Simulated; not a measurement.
# AlN (P6_3mc): B_i (void), q = −1, part 2 of 2

How does the lattice of AlN (P6_3mc) respond to B_i (void) at charge −1, and which states lie at the filling edge? The model is a cell of 72 host atoms with 1 B put in.

Plane-wave PAW DFT, r2SCAN; relaxation and single points of a defect supercell at fixed charge in a uniform background.

So far. Step 2 (Relaxation, r2SCAN): Among the atoms that came to bonding distance: N43–B73 1.48 Å (from 2.03).

## (3) Single point on the relaxed structure

Level of this step: plane-wave PAW DFT, r2SCAN; single point of a charged defect supercell on the structure relaxed with r2SCAN; PAW set soft_1.

Defect states can disperse in a cell of this size, so the energy is taken again at a 2×2×2 shifted mesh, on the relaxed structure. This run also reports how far each state near the gap is spread, and the spin density at the nuclei.

The sampling is now a 2×2×2 shifted mesh.

File qm1_M2.point/input.yaml:

```yaml
crystal:
  checkpoint: "../qm1_M2.relax.run"
  host: checkpoint
total_charge: -1
basis:
  ecutwfc: 500
  xc_grid: 2
hamiltonian:
  xc: r2scan
  pseudopotentials: { kind: paw, paw: { folder: soft_1 } }
kpoints:
  mp_grid: { grid: [2, 2, 2], shift: [0.5, 0.5, 0.5] }
magnetization:
  spin_polarized: true
  initial_magnetization: 2
  spin_locking: { lock_magnetization: hard }
scf:
  occupations: { method: fermi_dirac, width: 0.01 }
  max_iter: 60
output:
  forces: true
  eigenvalues: true
  charged_corrections:
    epsilon: [4.49, 4.49, 4.72]
    static_epsilon: [8.15, 8.15, 9.65]
    defect_position: [0.666667, 0.666667, 0.345]
  eigenstates: { localisation: true }
  populations: true
  efg: {}
checkpoint:
  read: "../qm1_M2.relax.run"
  write: "../qm1_M2.point.run"
  compress: false
  write_wavefunctions: false
  write_every: 100000
```

Started as:

```
dft run input.yaml --threads 4 --pin off --max-ram 7536MiB --backend cpu --events-out ev --progress --plain --runs-dir out
```

Numbers of over 12 decimals in the logs are rounded to 6 here.

The program printed:

```text
[...]
crystal.checkpoint: the structure is that of <dir>, a `relax` run, at its step 15: its result, under r2scan at a charge of -1 e; 73 atoms read, 0 with a starting moment; crystal.structure_sha256 for this input is
[...]
Crystal: 73 atoms, lattice volume = 748.907 Å³
Basis set: ecut = 500 eV, 18913 PW (Γ), exchange–correlation on 144×144×150 points (8 copies of the dense FFT grid, shifted against one another)
Bands: 220, of which v1, the nominal top of the filled ones, is band 146 counted from 1 (145 counted from 0)
Symmetry: 1 space group operations
[...]
k-points: 4 of 8 (time reversal used)
[...]
Stability of the state it starts from, as read at its close in the collinear treatment: not read, because the mixer in use, unlike msr1, does not test its closes by its own steps (another_mixer); its run was given moments
Starting moments: Σ|m| = 2 μB on 73 of 73 sites; this step starts from the density that it was given
[...]
SCF iter   8: F=-33563.557993 eV  HF=-33563.557993 eV  |F-HF|=5.73e-9  |Δ(HF+E_count)|=   4.44e-8  Δρ=1.26e-6 (↑1.19e-6 ↓1.26e-6)  dr2=3.56e-8  dr2_τ=3.63e-10  dr2_m=7.39e-10  M=2.000 μB ∫|m|=2.208 μB  ethr=3.42e-11  ⟨swp⟩=10.9  Hψ=7245  notcnv=0
SCF 1 converged in 8 iterations: F = -33563.557993 eV  dr2 = 3.56e-8
[...]
this state was not tested for a lower state beside it, because the mixer in use, unlike msr1, does not test its closes by its own steps (another_mixer; see scf.mixing.algorithm and scf.lower_state_search)
SCF converged after 8 iterations
Magnetization: 2.0000 μB (147.0000 up, 145.0000 down)
Absolute magnetization: 2.2114 μB (∫|ρ↑−ρ↓|, with the PAW one-centre terms)
[...]
Per-site moments (μB) at R_I (Å): [(-3.2307798789442703e-6, 0.780245), (0.000145803, 0.772859), (0.00159085, 0.770571), [... 70 left out ...]
Free energy (F): -33563.557993 eV
[...]
Internal energy: -33563.557993 eV  (E = F + TS)
E sigma→0 (E₀):  -33563.557993 eV
Fermi energy:    11.028546 (↑ 11.447601, ↓ 10.315248) eV
[...]
--- Forces (eV/Å), atoms counted from 1 ---
  atom   1  Al     0.03017446    -0.01627229    -0.01495171
  atom   2  Al    -0.02498983     0.01365806    -0.02285114
  [... 30 atoms left out ...]
  atom  33  Al     0.02587448    -0.01425135    -0.01130567
  atom  34  Al    -0.00860919     0.00309884    -0.02597822
  atom  35  N     -0.00251768     0.01203850     0.02158342
  [... 5 atoms left out ...]
  atom  41  Al     0.01507900    -0.00630904    -0.02503122
  [... 1 atom left out ...]
  atom  43  N      0.04817243    -0.03054206     0.00853188
  [... 14 atoms left out ...]
  atom  58  Al    -0.03255401     0.01798316    -0.02433233
  [... 1 atom left out ...]
  atom  60  N     -0.02740250     0.01085286     0.01162993
  [... 4 atoms left out ...]
  atom  65  Al     0.02131837    -0.01105426    -0.01724414
  [... 1 atom left out ...]
  atom  67  N     -0.01411747    -0.01110967     0.02031892
  [... 5 atoms left out ...]
  atom  73  B     -0.00011244     0.00099195    -0.01317586
  max |Σ_I F_I| component: 6.69e-3 eV/Å
--- PAW observables at the nuclei: V_zz in 10²¹ V/m², potentials from the cell's mean, atoms counted from 1 ---
  [... 64 lines on atoms farther from the defect left out ...]
  atom  33  Al V_zz =    +0.762234   η = 0.9563   by run symmetry: allowed
            electrostatic potential = -1230.829179 V   contact ρ = 10107.240818 e/Å³   contact ρ_s (e/Å³): all electrons -0.057907, valence -0.056374
  atom  34  Al V_zz =    +2.984492   η = 0.3891   by run symmetry: allowed
[...]
atom  35  N  V_zz =    -1.847687   η = 0.5260   by run symmetry: allowed
[...]
atom  41  Al V_zz =    +3.592526   η = 0.3041   by run symmetry: allowed
[...]
atom  43  N  V_zz =    +0.917466   η = 0.2036   by run symmetry: allowed
[...]
atom  58  Al V_zz =    -1.678072   η = 0.4144   by run symmetry: allowed
[...]
atom  60  N  V_zz =    +0.508989   η = 0.4381   by run symmetry: allowed
[...]
atom  65  Al V_zz =    +0.748136   η = 0.9809   by run symmetry: allowed
[...]
atom  67  N  V_zz =    -1.858913   η = 0.5172   by run symmetry: allowed
[...]
atom  73  B  V_zz =    +0.998991   η = 0.6775   by run symmetry: allowed
[...]
F Makov-Payne    = n/a  (the rows are of the electrons' constant alone; dft place-levels tells what screens the charge)
[...]
--- Band table (eV; the first three rows and the last of 8) ---
[...]
[... further k-points left out ...]
--- Löwdin populations: 73 sites ---
  site symbol       q [e]    m [muB]
     0     Al      1.8791    -0.0001
     1     Al      1.8726     0.0016
  [... 30 atoms left out ...]
    32     Al      1.9029    -0.0069
    33     Al      1.8566     0.0517
    34      N      6.0486     0.1791
  [... 5 atoms left out ...]
    40     Al      1.8392     0.0016
  [... 1 atom left out ...]
    42      N      5.7688     0.2526
  [... 14 atoms left out ...]
    57     Al      1.8639     0.0108
  [... 1 atom left out ...]
    59      N      6.0740    -0.0078
  [... 4 atoms left out ...]
    64     Al      1.9031    -0.0075
  [... 1 atom left out ...]
    66      N      6.0487     0.1792
  [... 5 atoms left out ...]
    72      B      3.7595     0.9822
  spilling = 0.008780 (of n_electrons = 292.000000)
```

The job ended after 2.8 min (4 threads of Arm Neoverse V1, shared host; peak memory 4.6 GiB; 11 min of CPU time).

Under r2SCAN at a 2×2×2 shifted mesh the largest force component on this structure is 0.05 eV/Å.

From eigenstates.tsv, first k-point; energies on the run's zero. The participation number counts the atoms that a state is spread over, of 73; bands count from 0.

```tsv
spin	band	energy (eV)	occupation	participation	largest share on	share
down	139	6.550	1.00	30.8	N28	0.06
down	140	6.615	1.00	38.5	N20	0.05
down	141	6.716	1.00	26.0	N36	0.09
down	142	6.780	1.00	23.5	N28	0.12
down	143	6.850	1.00	25.9	N67	0.11
down	144	8.942	1.00	6.9	B73	0.33
down	145	11.770	0.00	7.7	B73	0.30
down	146	11.933	0.00	9.1	B73	0.28
down	147	12.886	0.00	56.9	Al18	0.05
down	148	13.054	0.00	61.9	Al13	0.03
down	149	13.108	0.00	62.1	Al29	0.03
up	141	6.687	1.00	25.9	N36	0.08
up	142	6.742	1.00	27.2	N28	0.10
up	143	6.806	1.00	33.6	N20	0.08
up	144	8.376	1.00	7.5	B73	0.30
up	145	9.967	1.00	6.6	B73	0.33
up	146	10.346	1.00	6.3	B73	0.33
up	147	12.856	0.00	57.5	Al18	0.04
up	148	12.998	0.00	64.6	Al13	0.03
up	149	13.067	0.00	63.7	Al29	0.03
up	150	13.132	0.00	68.8	N11	0.02
up	151	13.310	0.00	62.1	Al14	0.03
```

Under r2SCAN at the first k-point of a 2×2×2 shifted mesh, the highest filled state is spin up, spread over 6 of 73 atoms, and the lowest empty one, 1.42 eV above it, is spin down, spread over 8 of 73 atoms.

Valence electrons by atom (Löwdin), nearest atoms first, with the excess over far atoms of the same element, which can also hold differences between inequivalent host sites (the log counts sites from 0):

```tsv
atom	distance from the centre (Å)	electrons	excess
B73	0.66	3.759	-
Al33	1.85	1.903	0.032
Al65	1.85	1.903	0.032
Al41	2.11	1.839	-0.032
N43	2.11	5.769	-0.308
N35	2.26	6.049	-0.028
N67	2.26	6.049	-0.028
Al58	2.35	1.864	-0.007
```

The largest moments in the atoms' spheres: B73 0.26, N43 0.15, N67 0.14, N35 0.14, N68 0.03, N36 0.03 μB.

Contact couplings A = (2/3) μ0 ge μB gN μN ρs / (2S h), for each element's most abundant magnetic isotope:

```tsv
atom	isotope	distance from the centre (Å)	contact spin density (e/Å³)	A (MHz)
B73	11B	0.66	0.965	102.5
Al26	27Al	4.03	0.428	37.0
Al18	27Al	4.03	0.421	36.4
N35	14N	2.26	1.24	29.6
N67	14N	2.26	1.22	29.3
Al66	27Al	2.42	0.251	21.6
Al34	27Al	2.42	0.212	18.3
N43	14N	2.11	0.651	15.6
Al58	27Al	2.35	-0.144	-12.4
N68	14N	2.54	0.294	7.0
```

From the caveats of place-levels on the r2SCAN run of this state at a 2×2×2 shifted mesh, each cut to its opening words:

- charge −1 (2 μB): flagged: stability check not made

## (4) Results

| Property | Result |
| --- | --- |
| charge | −1 |
| total moment | 2.00 μB, locked in the input |
| energy over the lowest state of this charge, uncorrected | 1.16 eV |
| energy gained in the first finished relaxation of this state as set up | 5.99 eV, from the start as set up |
| largest displacement from the places given at the start | 0.66 Å |
| neighbours of B73 | N 1.48, Al 2.03, Al 2.03, Al 2.03, Al 2.31, Al 2.32 Å |
| correction by place-levels, image charge and alignment (r2SCAN) | 0.13 eV |
| highest filled state at the first k-point | spin up, spread over 6 of 73 atoms |
| lowest empty state at the first k-point | 1.42 eV above it, spin down, spread over 8 of 73 atoms |
| largest contact hyperfine coupling | 103 MHz (11B, B73) |

**Reading.** At charge −1 the cell relaxes by 5.99 eV from its start (a figure that depends in part on that start) in its first finished relaxation; after the last one (r2SCAN) atoms stand up to 0.66 Å from the places given at the start; at the first k-point the highest filled state is spread over 6 of 73 atoms and the lowest empty one lies 1.42 eV above it. place-levels (r2SCAN) holds charge −1 at 0 μB (lowest) and 2 μB (1.17 eV over the lowest), and puts (0/−1) at 4.03 eV above the valence top, with a gap of 4.88 eV. Another run of this charge, with another spin or start, lies 1.16 eV lower under r2SCAN at a 2×2×2 shifted mesh, so this is not the ground state. The energy fell by 5.992 eV from the randomly displaced start; against the sites as typed, B73 ends farthest off, by 0.66 Å. B73 ends 0.66 Å from where it was put, so the defect's name tells the start alone. Keep in mind: r2SCAN makes the gap too small and tends to spread out bound carriers.

[Logs are printed without paths, hosts, clocks, repeated set-up lines and the standing remarks that a program may print on its own settings, such as how far it seeks lower states.]

[Hosts, paths, dates, database ids (printed as entryN), source tags and the programs' standing remarks are cut or masked in the printed files.]

[A defect's name tells the site on which it was built; relaxed atoms can leave that site.]

[For some hosts the program warned that the k-mesh of the response run may be too coarse for force constants and the static dielectric constant; such warnings are not shown here.]
